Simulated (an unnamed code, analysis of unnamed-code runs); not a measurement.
# Reproducing a measured hyperfine coupling: H centre (neutral interstitial F) in CaF2, part 2 of 2

Subject: H centre (neutral interstitial F) in CaF2. Wanted: its hyperfine coupling, in one set-up (HSE06 on PBE structures, 96-site cell, PBE lattice, 420 eV, k: 2x2x2 shifted 0.5 0.5 0.5 then the zone centre alone). The model is a cell of 96 host atoms with 1 F put in. The isotropic coupling follows from the spin density at the nucleus, the nuclear g-factor and the total spin. Exact exchange opens the gap, stiffens bonds and lessens the self-interaction error, at many times the cost.

unnamed code; HSE06 on PBE structures, 96-site cell, PBE lattice, 420 eV, k: 2x2x2 shifted 0.5 0.5 0.5 then the zone centre alone.

So far: The structure; Relaxation, charge 0.

### Step 2. Relaxation, charge 0 (continued)

Level of this step: plane-wave PAW DFT, PBE; relaxation of all atoms of a defect supercell (unnamed code).

Relaxation path:

```
step  energy less that of the first step (eV)  largest force component (eV/Å)
   1                                   0.0000                          1.3187
   2                                  -0.5174                          0.6749
   3                                  -0.7426                          0.4018
   4                                  -0.8198                          0.1273
   5                                  -0.8397                          0.0379
   6                                  -0.7936                          0.2316
   7                                  -0.8468                          0.0164
```

Relaxation step 6 was tried and not accepted.

Forces are held to the 6 operations that the run works with; a distortion that breaks them can't arise in this run.

The atoms that moved most (Å):

```
atom      dx      dy      dz  length
 F97  -0.323  -0.323  -0.323   0.559
 F12  -0.255  -0.255  -0.255   0.441
  F6  -0.122   0.084   0.084   0.170
  F7   0.084  -0.122   0.084   0.170
  F8   0.084   0.084  -0.122   0.170
 F11   0.075  -0.056  -0.056   0.108
  F9  -0.056  -0.056   0.075   0.108
 F10  -0.056   0.075  -0.056   0.108
```

Neighbours of F97 at the end:

```
atom  distance (Å)
 F12         2.082
  F6         2.493
  F7         2.493
  F8         2.493
  F5         2.524
  F9         2.571
 F11         2.571
 F10         2.571
```

This step gave:

```
free energy                           : -110878.4911 eV
total moment                          : 1 μB
integral of the absolute spin density : 1.094 μB
spin contamination                    : 0.002026
```

The relaxation ends 8.7 meV an atom lower, with a largest force component of 0.016 eV/Å.

### Step 3. Contact spin densities

The relaxed structure is kept, and the final numbers are taken at the final level and k-points.

This step: plane-wave PAW DFT, HSE06; single point of a defect supercell on the structure relaxed with PBE.

point/input.yaml

```yaml
crystal:
  lattice:
    - [11.02087043, 0.0, 0.0]
    - [0.0, 11.02087043, 0.0]
    - [0.0, 0.0, 11.02087043]
  atoms:
    - { symbol: Ca, position: [0.001021276, 0.001021276, 0.001021276] }
    - { symbol: Ca, position: [0.001729409, 0.253349455, 0.253349455] }
[... 3 atom lines left out ...]
    - { symbol: F, position: [0.11393851, 0.382622086, 0.382622086] }
    - { symbol: F, position: [0.382622086, 0.11393851, 0.382622086] }
    - { symbol: F, position: [0.382622086, 0.382622086, 0.11393851] }
[... 3 atom lines left out ...]
    - { symbol: F, position: [0.370236165, 0.370236165, 0.370236165] }
[... 3 atom lines left out ...]
    - { symbol: Ca, position: [0.24532281, 0.24532281, 0.499563233] }
[... 3 atom lines left out ...]
    - { symbol: F, position: [0.375575779, 0.375575779, 0.616385363] }
[... 6 atom lines left out ...]
    - { symbol: Ca, position: [0.24532281, 0.499563233, 0.24532281] }
[... 3 atom lines left out ...]
    - { symbol: F, position: [0.375575779, 0.616385363, 0.375575779] }
[... 18 atom lines left out ...]
    - { symbol: Ca, position: [0.499563233, 0.24532281, 0.24532281] }
[... 3 atom lines left out ...]
    - { symbol: F, position: [0.616385363, 0.375575779, 0.375575779] }
[... 30 atom lines left out ...]
    - { symbol: Ca, position: [0.504296923, 0.504296923, 0.504296923] }
[... 11 atom lines left out ...]
    - { symbol: F, position: [0.261147996, 0.261147996, 0.261147996] }
basis:
  ecutwfc: 420
  xc_grid: 2
hamiltonian:
  xc: hse06
kpoints:
  mp_grid: { grid: [1, 1, 1] }
magnetization:
  spin_polarized: true
  initial_magnetization: 1
  spin_locking: { lock_magnetization: hard }
scf:
  occupations: { method: fermi_dirac, width: 0.01 }
  max_iter: 120
output:
  forces: true
  efg: {}
  eigenvalues: true
checkpoint:
  read: "../relax.run"
```

The run is started by

```bash
dft run input.yaml --threads 32 --pin off --max-ram 131891MiB --backend cuda --events-out ev --progress --plain --runs-dir out
```

Numbers of over 12 decimals in the logs are rounded to 6 here.

What it wrote:

```text
[...]
Warning: checkpoint.read: hamiltonian.xc differs: saved pbe, current hse06; the SCF iterates under this deck's functional from the saved state
exact exchange: scf.exx.singularity resolves to wigner_seitz, which cuts the screened interaction at the faces of the exchange supercell's Wigner-Seitz cell, so that each pair interacts once, at the shortest of its separations (the periodic images that this [...]
[...]
Crystal: 97 atoms, lattice volume = 1338.590 Å³
Basis set: ecut = 420 eV, 26145 PW (Γ), exchange–correlation on 150×150×150 points (8 copies of the dense FFT grid, shifted against one another)
Bands: 485, of which v1, the nominal top of the filled ones, is band 388 counted from 1 (387 counted from 0)
Symmetry: 6 space group operations
[...]
k-points: 1
[...]
Starting moments: Σ|m| = 1 μB on 97 of 97 sites; this step starts from the density that it was given
[...]
hybrid SCF converged: 2 outer / 16 inner (+5 warm-up), last move |dexx| = 8.16e-6 eV, tail = 1.12e-7 eV
Magnetization: 1.0000 μB (388.0000 up, 387.0000 down)
Absolute magnetization: 1.1398 μB (∫|ρ↑−ρ↓|, with the PAW one-centre terms)
[...]
Per-site moments (μB) at R_I (Å): [(0.000211454, 0.978892), (-0.000383059, 0.975177), (-0.000383059, 0.975177), [... 6 left out ...]
Free energy (F): -110895.607684 eV
[...]
Internal energy: -110895.607684 eV  (E = F + TS)
E sigma→0 (E₀):  -110895.607684 eV
Fermi energy:    2.811947 (↑ 6.163169, ↓ 2.809234) eV
[...]
--- Forces (eV/Å), atoms counted from 1 ---
  atom   1  Ca     0.03333382     0.03333382     0.03333382
  atom   2  Ca    -0.15337515    -0.05268967    -0.05268967
  [... 3 atoms left out ...]
  atom   6  F      0.07932738    -0.06990873    -0.06990873
  [... 91 more lines of this table ...]
  max |Σ_I F_I| component: 3.33e-4 eV/Å
--- PAW observables at the nuclei: V_zz in 10²¹ V/m², potentials from the cell's mean, atoms counted from 1 ---
  [...]
--- Band table (eV) ---
[...]
```

Wall time 16 s (1 × NVIDIA GB200 with 32 threads of Arm Neoverse V2, shared host); peak memory 2.8 GiB; 70 s of CPU time.

Numbers from this step:

- free energy: -110895.6077 eV
- total moment: 1 μB
- integral of the absolute spin density: 1.140 μB
- spin contamination: 0.005708

The largest moments in the atoms' spheres: F97 0.65, F12 0.29, F5 0.04, F9 0.00, F11 0.00, F10 0.00 μB.

Contact couplings A = (2/3) μ0 ge μB gN μN ρs / (2S h), for each element's most abundant magnetic isotope:

```
atom  isotope  distance from the centre (Å)  contact spin density (e/Å³)  A (MHz)
 F12      19F                          0.72                        0.535    333.5
 F97      19F                          1.37                        0.450    280.4
  F5      19F                          3.89                       0.0892     55.6
  F6      19F                          2.53                      -0.0139     -8.7
  F7      19F                          2.53                      -0.0139     -8.7
  F8      19F                          2.53                      -0.0139     -8.7
 F20      19F                          3.20                      0.00620      3.9
 F31      19F                          3.20                      0.00620      3.9
 F54      19F                          3.20                      0.00620      3.9
Ca16     43Ca                          2.29                      -0.0352      1.6
```

### Step 4. What came out

| Property | Result |
| --- | --- |
| 19F on the interstitial side, contact part | 280.4 MHz |
| 19F on the lattice side, contact part | 333.5 MHz |
| integral of the absolute spin density | 1.14 μB |
| time of the whole chain | 28 s on 32 threads and a graphics card |

What this shows: 19F on the interstitial side, contact part: computed 280.4 MHz, measured 644.6 MHz; 364.2 MHz (56 %) below the measurement. 19F on the lattice side, contact part: computed 333.5 MHz, measured 619.4 MHz; 285.9 MHz (46 %) below the measurement. Only the isotropic (Fermi contact) part is computed, with core polarisation; no vibrational averaging. Limits: the zone centre alone is a coarse sampling for this cell; the structure comes from another functional than the final numbers.

[Logs are printed without paths, hosts, clocks, repeated set-up lines and the standing remarks that a program may print on its own settings, such as how far it seeks lower states.]

[Hosts, paths, dates, database ids (printed as entryN), source tags and the programs' standing remarks are cut or masked in the printed files.]

[For some hosts the program warned that the k-mesh of the response run may be too coarse for force constants and the static dielectric constant; such warnings are not shown here.]
